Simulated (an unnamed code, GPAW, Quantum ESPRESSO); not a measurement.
**Bands by layer and vacuum level of the (100) face of bcc Be (8-atom slab)**

Aim: the bands that angle-resolved photoemission would see on the (100) face of bcc Be (8-atom slab), and the vacuum level.

Main program and level: unnamed code, Quantum ESPRESSO 7.5 and GPAW 26.7.0; DFT, PBEsol, plane-wave PAW, default files, scalar-relativistic, in the first sound run; inputs show where later runs differ.

This is a report of a sequence of runs, with most program output left out.

## 1. Starting point

The cell holds 8 atoms: 8 Be. Cell: a = 2.506 Å, b = 2.506 Å, c = 21.772 Å, α = 90.0°, β = 90.0°, γ = 90.0°. It derives from Be. How the cell was made: stoichiometric; both faces alike. Regions: L1, 1 atom (1 Be); L2, 1 atom (1 Be); L3, 1 atom (1 Be); mid, 2 atoms (2 Be); rest, 3 atoms (3 Be). Vacuum lies along c.

## 2. Relaxation

Levels and vacuum steps follow bond lengths, so the atoms are relaxed first. 2 atoms are held to stand for the bulk.

Input file input.yaml:

```yaml
crystal:
  lattice:
    - [2.5062419026, 0.0, 0.0]
    - [0.0, 2.5062419026, 0.0]
    - [0.0, 0.0, 21.7718466591]
  atoms:
    - { symbol: Be, position: [1.0, 1.0, 0.701449303] }
    - { symbol: Be, position: [0.5, 0.5, 0.643892359] }
    - { symbol: Be, position: [1.0, 1.0, 0.586335415] }
    - { symbol: Be, position: [0.5, 0.5, 0.528778472] }
    - { symbol: Be, position: [1.0, 1.0, 0.471221528] }
    - { symbol: Be, position: [0.5, 0.5, 0.413664585] }
    - { symbol: Be, position: [1.0, 1.0, 0.356107641] }
    - { symbol: Be, position: [0.5, 0.5, 0.298550697] }
kpoints:
  mp_grid: { grid: [12, 12, 1] }
scf:
  occupations: { method: fermi_dirac, width: 0.05 }
  n_extra_bands: 8
hamiltonian:
  xc: pbesol
  pseudopotentials: { kind: paw }
output:
  forces: true
  write_potential: true
  volumetric_format: []
relax:
  f_tol: 0.03
  max_steps: 45
  constraints: [{ sites: [3, 4] }]
```

Run with:

```
$ dft run input.yaml --threads 8 --pin off --max-ram 14336MiB --backend cpu --events-out ev --progress --plain --runs-dir out
```

Wall time 4.6 s (8 threads of Arm Neoverse N1, shared host); peak memory 0.51 GiB; 32 s of CPU time.

Step by step:

```csv
step,energy less that of the first step (eV),largest force component (eV/Å)
1,0.0000,0.2037
2,-0.0095,0.1300
3,-0.0143,0.0461
4,-0.0149,0.0049
```

Forces are held to the 16 operations that the run works with; a distortion that breaks them can't arise in this run.

The atoms that moved most (Å):

```csv
atom,dx,dy,dz,length
Be1,0.000,0.000,-0.071,0.071
Be8,0.000,0.000,0.071,0.071
Be6,0.000,0.000,0.006,0.006
Be3,0.000,0.000,-0.006,0.006
```

Numbers from this step:

```
free energy               : -720.5500 eV
energy at zero smearing   : -720.5441 eV
smearing term TS          : 0.01192 eV
Fermi energy              : 2.413 eV
symmetry operations       : 16
work function, upper face : 3.351 eV
work function, lower face : 3.351 eV
```

The relaxation ends 1.9 meV an atom lower, with a largest force component of 0.0049 eV/Å on the free atoms.

## 3. Layer-resolved bands, DOS and potential

This is the main run. States are solved along the surface zone's path and weighed by where they lie along the normal, since photoemission sees the top layers.

Input file input.yaml:

```yaml
crystal:
  lattice:
    - [2.5062419026, 0.0, 0.0]
    - [0.0, 2.5062419026, 0.0]
    - [0.0, 0.0, 21.7718466591]
  atoms:
    - { symbol: Be, position: [1.0, 1.0, 0.6982047987] }
    - { symbol: Be, position: [0.5, 0.5, 0.6436679] }
    - { symbol: Be, position: [1.0, 1.0, 0.5860676317] }
    - { symbol: Be, position: [0.5, 0.5, 0.528778472] }
    - { symbol: Be, position: [1.0, 1.0, 0.471221528] }
    - { symbol: Be, position: [0.5, 0.5, 0.4139323683] }
    - { symbol: Be, position: [1.0, 1.0, 0.3563321] }
    - { symbol: Be, position: [0.5, 0.5, 0.3017952013] }
kpoints:
  mp_grid: { grid: [14, 14, 1] }
scf:
  occupations: { method: fermi_dirac, width: 0.05 }
  n_extra_bands: 8
hamiltonian:
  xc: pbesol
  pseudopotentials: { kind: paw }
output:
  forces: true
  write_potential: true
  volumetric_format: []
  efg: { contact_densities: true }
  dos:
    projected: true
    de: 0.05
    e_range: [-30, 12]
    method: { smearing: { sigma: 0.15, scheme: gaussian } }
  eigenstates:
    kpoints:
      - [0.5, 0.5, 0.0]
      - [0.475, 0.475, 0.0]
      - [0.45, 0.45, 0.0]
      - [0.425, 0.425, 0.0]
      - [0.4, 0.4, 0.0]
      - [0.375, 0.375, 0.0]
      # [... 40 more points ...]
      - [0.5, 0.42857143, 0.0]
      - [0.5, 0.46428571, 0.0]
    e_range: [-8.0, 4.0]
    unfold:
      supercell_matrix: [[1, 0, 0], [0, 1, 0], [0, 0, 1]]
      layers:
        axis: 3
        edges: [0.118072, 0.428255, 0.428355, 0.571645, 0.571745, 0.881928]
```

Run time: 3.8 s. Hardware: 8 threads; peak memory 0.54 GiB; 26 s of CPU time.

Numbers from this step:

| Property | Result |
| --- | --- |
| free energy | -720.5622 eV |
| energy at zero smearing | -720.5591 eV |
| smearing term TS | 0.006301 eV |
| Fermi energy | 2.381 eV |
| zero of energy | Fermi level |
| share of occupied states in no projected shell | 0.3831 of the occupied states in the window |
| DOS at the Fermi level | 0.8639 states/eV/cell |
| work function, upper face | 3.313 eV |
| work function, lower face | 3.313 eV |

A(k,E), total over k along the path and E. Zero: Fermi level.

Values in eV⁻¹, 12 rows by 16 columns, each cell a mean:
```
0.8 0.4 0.5 0.5 0.8 0.5 0.9 0.9 0.7 0.7 1.1 1.8 1.2 0.3 3.0 0.4
4.9 2.4 2.2 1.5 1.8 0.2 0.1 0.1 1.5 1.1 0.5 0.3 1.2 2.3 2.4 6.1
2.5 2.1 1.1 1.3 0.8 1.0 1.1 1.1 0.6 1.3 1.8 2.1 1.2 0.1 0.1 1.3
0.9 0.7 1.4 1.5 0.9 0.0 0.0 0.0 0.5 0.0 0.0 0.0 0.0 0.0 0.1 1.9
0.5 1.2 1.0 1.3 0.7 1.1 0.5 0.9 1.2 0.3 0.0 0.0 0.0 0.0 1.4 0.2
2.0 1.1 1.7 1.3 0.2 0.2 0.7 0.4 0.2 0.9 0.0 0.0 0.0 0.7 1.1 2.2
0.6 1.5 1.4 0.3 1.0 0.2 0.0 0.1 0.8 1.8 0.2 0.0 0.3 1.5 1.4 0.4
2.1 1.7 0.9 0.8 0.1 0.9 1.2 1.1 0.4 0.7 2.2 1.9 1.9 0.9 1.4 2.4
2.4 1.1 0.6 0.3 0.8 0.0 0.0 0.0 0.3 1.3 1.1 0.3 0.7 1.9 2.1 2.3
0.4 0.9 0.5 0.6 0.5 1.1 0.6 1.0 1.0 0.2 2.0 2.1 1.7 2.3 2.0 0.1
0.0 0.8 0.9 0.5 0.3 0.1 0.6 0.2 0.1 0.9 1.1 2.3 2.8 2.3 0.1 0.0
0.0 0.4 0.9 0.6 0.8 0.4 0.0 0.1 1.0 0.4 0.8 2.4 1.8 0.1 0.0 0.0
```
Columns: k along the path (Å⁻¹) from 0 to 4.28; rows upwards: E (eV) from -7.7 to 2.13.

A(k,E), top over k along the path and E. Zero: Fermi level.

Ten even steps from '_' (0.00 eV⁻¹) to '@' (3.00 eV⁻¹), each cell a mean:
```
__________..__________..::......____......----..____..--____
__..______..__......__________::______________________==..__
..==--..--..::::::____________::==________________==++==%%..
@@==--++::__..__::::____________::++--::--::==++++..____::@@
__..::....::__..____::::::::::..__..::----==..______________
==::....__..::..________________________________________..==
____..__::__..--________________________________________--__
__..__........__::____________________________________....__
______::__::..____::::______::::::____________________::____
..::::......::________::::::____..__________________--____..
--....__--..__..__________________::______________..::__----
__..__::....__....________________::::____________--__....__
__..--::....____....__________..::..::__________==____::____
++--__::..__..______::::::::::______::==..__::==..__::__--++
__::::__..__________________________::..==++--____::..::::__
--::....______..__________________::....________::....::::--
__..____________::______________::____::..____::....==....__
____::____________::::______..::______....--::..::--::..____
______....__..________::::::________..__--____----::..______
__________..__..__________________..____::==++::::..________
______..__..____..______________..____......::::..__________
________::__..____..__________..____..__..::..______________
```
Columns: k along the path (Å⁻¹) from 0 to 4.28; rows upwards: E (eV) from -7.7 to 2.13.

A(k,E), middle over k along the path and E. Zero: Fermi level.

Ten even steps from '_' (0.00 eV⁻¹) to '@' (3.97 eV⁻¹), each cell a mean:
```
____..__________________..__________::..::----::____..==____
__::______________..__________________________________--..__
::..__..::::::::__________________________________....::%%::
@@++::::..__..__::..__________________________....______::@@
__..::..__..____..__________________________________________
::....____..______________________________________________--
________..____::________________..______________________::__
__..____..______..____________________________________..____
______..______________________....____________________..____
......______::______________________________________..______
::__..__....______________________..____________________::::
__..______..______________________..______________..__....__
____......______________________......__________..____..____
..____::..__________..........________________..____::____..
__..--______________________________::____..______::..______
++::__..________________________________________::..____--++
__..__________________________________::..____--..__..--..__
____..________________________________....==--..__..--::____
________..__________________________....::______..--::______
______________..__________________..____::......==::________
______..________..______________..________..--++::__________
______....________..__________..________..==::______________
```
Columns: k along the path (Å⁻¹) from 0 to 4.28; rows upwards: E (eV) from -7.7 to 2.13.

Peaks of A(k,E) at the labelled points: for each region the eleven nearest the zero at most, each over 6 % of that point's highest, and the highest may be left out; weight and spread sum the levels within three half widths or 0.3 eV, so near peaks share levels. Peaks of the spectral function, the first 40 of 53 rows:

```csv
point,weight on,E (eV),A (1/eV),weight near the peak,rms spread of levels (eV)
M,total,-4.78,12.68,2,0
M,total,-3.88,12.45,2,0
M,total,-2.36,12.58,2,0
M,total,-0.28,12.87,2,0
M,total,0.54,17.03,6,0.072
M,total,0.62,18.94,6,0.072
M,total,0.7,16.63,6,0.072
M,top,-4.78,3.016,0.474,0
M,top,-3.88,5.442,0.876,0
M,top,-2.36,4.208,0.669,0
M,top,-0.28,4.46,0.694,0
M,top,0.54,5.741,1.73,0.071
M,top,0.62,5.394,1.73,0.071
M,top,0.7,4.139,1.73,0.071
M,middle,-4.78,6.638,1.05,0
M,middle,-3.88,1.564,0.248,0
M,middle,-2.36,4.164,0.662,0
M,middle,-0.28,3.937,0.61,0
M,middle,0.62,8.141,2.537,0.069
M,middle,0.72,8.358,2.537,0.069
Γ,total,-6.12,6.177,1,0
Γ,total,-4.06,6.264,1,0
Γ,total,-2,6.143,1,0
Γ,total,0.1,6.373,1,0
Γ,total,2.12,6.267,1,0
Γ,top,-6.12,2.482,0.402,0
Γ,top,-4.06,2.384,0.381,0
Γ,top,-2,2.426,0.395,0
Γ,top,0.1,2.725,0.428,0
Γ,top,2.12,2.049,0.327,0
Γ,middle,-6.12,1.212,0.196,0
Γ,middle,-4.06,1.494,0.239,0
Γ,middle,-2,1.282,0.209,0
Γ,middle,0.1,0.894,0.14,0
Γ,middle,2.12,1.611,0.258,0
X,total,-7.38,12.6,2,0
X,total,-6.74,12.38,2,0
X,total,-5.76,12.55,2,0
X,total,-4.32,12.4,2,0
X,total,0.36,12.64,2,0
```

The DOS has structure finer than the step of the table below, so its rows give means over 0.5 eV, whole bins alone (the curve runs from -13.6 to 1.98 eV). Peaks (eV: height): total -7.33: 1.83, -6.62: 2.06, -5.33: 2.90, -4.53: 2.58, -3.73: 2.82, -1.73: 1.74, 0.57: 4.77; Be 2s -9.53: 1.50, -7.33: 1.66, -6.62: 1.71, -5.92: 1.79, -5.33: 2.00, -4.53: 1.33, 0.47: 2.48; Be 2p* -5.33: 0.901, -4.53: 1.25, -3.62: 1.65, -3.02: 1.43, -1.73: 1.32, -0.82: 0.733, 0.57: 2.30.

* holds the states left over by the projection beside any projected weight of its own. Table of DOS by E, zero at the Fermi level; means over each step; values in states/eV/cell:

```csv
E (eV),total,Be 2s,Be 2p*
-12.5,0,0,0
-12.0,0.0621,0.0615,6.0e-4
-11.5,0.345,0.341,0.00398
-11.0,0.580,0.571,0.00893
-10.5,0.711,0.697,0.0142
-10.0,0.707,0.689,0.0177
-9.5,1.21,1.17,0.0384
-9.0,1.00,0.959,0.0440
-8.5,1.13,1.07,0.0620
-8.0,1.26,1.17,0.0851
-7.5,1.64,1.49,0.150
-7.0,1.32,1.17,0.158
-6.5,1.65,1.36,0.286
-6.0,1.83,1.46,0.379
-5.5,2.22,1.53,0.684
-5.0,1.79,1.05,0.736
-4.5,2.10,1.08,1.02
-4.0,2.50,1.10,1.40
-3.5,2.44,0.977,1.47
-3.0,1.78,0.536,1.24
-2.5,1.79,0.490,1.30
-2.0,1.29,0.326,0.960
-1.5,1.13,0.227,0.901
-1.0,0.655,0.110,0.545
-0.5,0.460,0.0589,0.401
0.0,1.39,0.535,0.859
0.5,4.10,2.14,1.96
1.0,3.16,1.19,1.96
1.5,1.13,0.293,0.837
```

Sums over each group's atoms; a table of it gives point samples, which can step over narrow peaks. The DOS of the group by E, zero at the Fermi level; values in states/eV:

```csv
E (eV),other layers: Be 2s,middle: Be 2s,layer 1: Be 2s,layer 2: Be 2s,layer 3: Be 2s
-13,0,0,0,0,0
-12,0.00702,0.0121,3.6e-4,0.00220,0.00446
-11,0.226,0.213,0.0186,0.0878,0.120
-10,0.237,0.162,0.0247,0.0976,0.115
-9,0.321,0.271,0.0685,0.159,0.0929
-8,0.422,0.266,0.110,0.160,0.152
-7,0.374,0.290,0.119,0.122,0.133
-6,0.584,0.454,0.247,0.135,0.201
-5,0.429,0.181,0.187,0.103,0.140
-4,0.419,0.233,0.161,0.165,0.0930
-3,0.237,0.0682,0.116,0.0720,0.0489
-2,0.142,0.0384,0.0557,0.0437,0.0425
-1,0.0312,0.0412,0.00829,0.00607,0.0169
0,0.128,0.0597,0.0796,0.0302,0.0182
1,0.500,0.246,0.199,0.123,0.178
```

This run's widths, added to any smearing of the DOS itself: Gaussian 0.6 eV, Lorentzian 0.05 eV plus 0.08 an eV of depth. Table of intensity by binding energy, zero at the Fermi level; values in % of the maximum within 13 eV:

```csv
binding energy (eV),21.2 eV,150 eV,1253.6 eV,1486.7 eV,5414.7 eV
-1.0,1.64,1.38,1.34,1.34,1.34
-0.5,3.12,2.08,1.92,1.92,1.91
0.0,15.0,6.27,5.00,4.97,4.87
0.5,22.0,9.46,8.01,7.98,7.87
1.0,28.1,13.5,11.7,11.7,11.6
1.5,43.3,23.5,20.2,20.1,19.9
2.0,55.2,32.0,28.6,28.6,28.3
2.5,67.4,40.9,37.9,37.8,37.6
3.0,77.8,53.5,49.3,49.2,48.9
3.5,93.8,72.0,67.5,67.4,67.1
4.0,99.3,81.7,78.1,78.1,77.8
4.5,92.4,82.7,80.0,79.9,79.7
5.0,90.2,88.4,86.4,86.4,86.2
5.5,94.2,99.4,98.8,98.8,98.8
6.0,86.9,96.5,97.5,97.5,97.5
6.5,79.0,90.7,92.6,92.6,92.8
7.0,74.9,88.1,90.9,90.9,91.1
7.5,72.3,86.7,89.9,90.0,90.2
8.0,65.2,79.1,82.5,82.6,82.8
8.5,58.6,71.6,75.2,75.3,75.6
9.0,53.4,65.7,69.3,69.4,69.7
9.5,48.3,59.9,63.5,63.5,63.9
10.0,40.3,50.4,53.8,53.9,54.2
10.5,32.5,42.0,45.1,45.2,45.5
11.0,22.5,32.6,35.3,35.3,35.6
11.5,-,21.9,23.9,24.0,24.1
12.0,-,12.7,13.8,13.8,13.9
12.5,-,6.97,7.54,7.56,7.61
13.0,-,4.38,4.70,4.71,4.74
13.5,-,3.11,3.32,3.33,3.34
```

Maxima picked by a test of local sharpness, so broad peaks and shoulders can be missing; peaks within 0.45 eV of a curve's cut are left out. Valence peaks, by row:

```csv
photon energy (eV),binding energy (eV),height (% of the maximum within 13 eV),main shell,its share (%)
21.2,5.45,94.3,Be 2s,78.67
21.2,3.85,100,Be 2s,57.68
150,5.65,100,Be 2s,97.85
1254,5.7,100,Be 2s,99.77
1487,5.7,100,Be 2s,99.81
5415,5.7,100,Be 2s,99.95
```

The planar mean, electrostatic potential oscillates, so the rows of the table below give means over windows of 1.31 Å about each position, cut where the curve ends. Its maxima inside the range that stand out by 2 % of the span (Å: eV): 7.1: -6.66, 8.4: -6.02, 9.6: -6.14, 10.9: -5.97, 12.2: -6.14, 13.4: -6.02, 14.7: -6.66. Its minima: 6.5: -9.72, 7.7: -9.89, 9.0: -10.1, 10.3: -10.0, 11.5: -10.0, 12.8: -10.1, 14.1: -9.89, 15.2: -9.72.

From the Fermi level. Planar mean, electrostatic potential against z; means over each step:

```csv
z (Å),"planar mean, electrostatic potential (eV)"
0.66,3.31
1.97,3.31
3.28,3.30
4.58,2.96
5.90,-2.80
7.21,-8.47
8.52,-8.18
9.82,-8.21
11.13,-8.15
12.45,-8.17
13.76,-8.08
15.06,-7.77
16.38,0.969
17.69,3.20
19.00,3.31
20.31,3.31
21.62,3.31
```

Sums over each group's atoms; left-over states aren't shared out by site. Site centres, by row:

```csv
group,element,shell,occupied states,centre of occupied part (eV),centre up to the window's top (eV)
layer 1,Be,2s,1.146,-5.666,-3.888
layer 2,Be,2s,1.289,-6.772,-5.718
layer 3,Be,2s,1.253,-6.967,-5.601
middle,Be,2s,2.496,-6.972,-5.771
other layers,Be,2s,3.688,-6.495,-5.044
```

Window up to 2.0 eV. Shell moments, by row:

```csv
element,shell,occupied states an atom,centre of occupied part (eV),rms width of occupied part (eV),centre up to the window's top (eV),rms width up to the window's top (eV)
Be,2s,1.234,-6.615,2.51,-5.22,3.681
Be,2p*,0.7664,-3.472,1.844,-1.885,2.642
```

(Part 1 of 3 ends here.)

[Logs are printed without paths, hosts, clocks, repeated set-up lines and the standing remarks that a program may print on its own settings, such as how far it seeks lower states.]

[Hosts, paths, dates, database ids (printed as entryN), source tags and the programs' standing remarks are cut or masked in the printed files.]

[Maps of the electrostatic potential energy from the unnamed code leave out the sawtooth potential of an applied field or a dipole correction, so their vacuum need not be flat; work functions include it.]
